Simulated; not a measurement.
System: GaS (layers cut from the bulk crystal).

The cell holds 8 atoms: 4 S and 4 Ga. Its edges and angles: a = 3.593 Å, b = 3.593 Å, c = 47.900 Å, α = 90.0°, β = 90.0°, γ = 120.0°. It derives from GaS. Regions: layer 1, 4 atoms (2 S and 2 Ga); layer 2, 4 atoms (2 S and 2 Ga). Vacuum lies along c.

```xyz
8
Lattice="3.5927 0.0000 0.0000 -1.7963 3.1114 0.0000 0.0000 0.0000 47.9000" Properties=species:S:1:pos:R:3
S     1.7963    1.0371   17.7686
Ga    0.0000    2.0742   18.8604
Ga    0.0000    2.0742   21.3098
S     1.7963    1.0371   22.3975
S     0.0000    2.0742   25.5025
Ga    1.7963    1.0371   26.5902
Ga    1.7963    1.0371   29.0396
S     0.0000    2.0742   30.1314
```

The structure was relaxed with PBE-D3(BJ). At the settings of the band run the largest force is still 0.08 eV/Å. The runs that relaxed it are not among those shown.

Gaps computed with an electronic-structure code without a self-energy: PBE 2.08 eV.

Question: Estimate the G0W0@PBE gap with 6×6×1 mesh, 429 empty bands, screening to 50 eV, PAW set soft_1 files.

About 3.00 eV: on its mesh the run moves the gap from 2.11 eV by +0.92 eV, and the mesh misses the edges by 0.03 eV. Bands and cutoff are finite, so the gap is not at the basis limit. The miss can reach some tenths of an eV and take either sign; the mesh is an error of its own. The mesh in the plane is coarse for a sheet; gap and any exciton binding can still move on denser ones. The many-body steps are scalar-relativistic: spin-orbit coupling is not in them.

What the underlying runs cost (PBE, GaS, 8 atoms, k-mesh 6×6×1, cutoff 420 eV), all on 4 threads of Arm Neoverse V2, shared host:

| run | empty bands | screening cutoff | frequencies | wall time |
| --- | --- | --- | --- | --- |
| SCF and bands | – | – | – | 9.1 s |
| G0W0 | 429 | 50 eV | contour deformation | 4.3 min |

[Paths, hosts, dates, memory and timing lines, banners, echoed tables and standing remarks are left out of the program output.]

[Logs are printed without paths, hosts, clocks, repeated set-up lines and the standing remarks that a program may print on its own settings, such as how far it seeks lower states.]

[Runs of the session that timed out or met a known fault of the program may be left out.]

[Cells called generated may have been cut or substituted from an entry of the Crystallography Open Database or the Materials Project.]

[Hosts, paths, dates, database ids (printed as entryN), source tags and the programs' standing remarks are cut or masked in the printed files.]
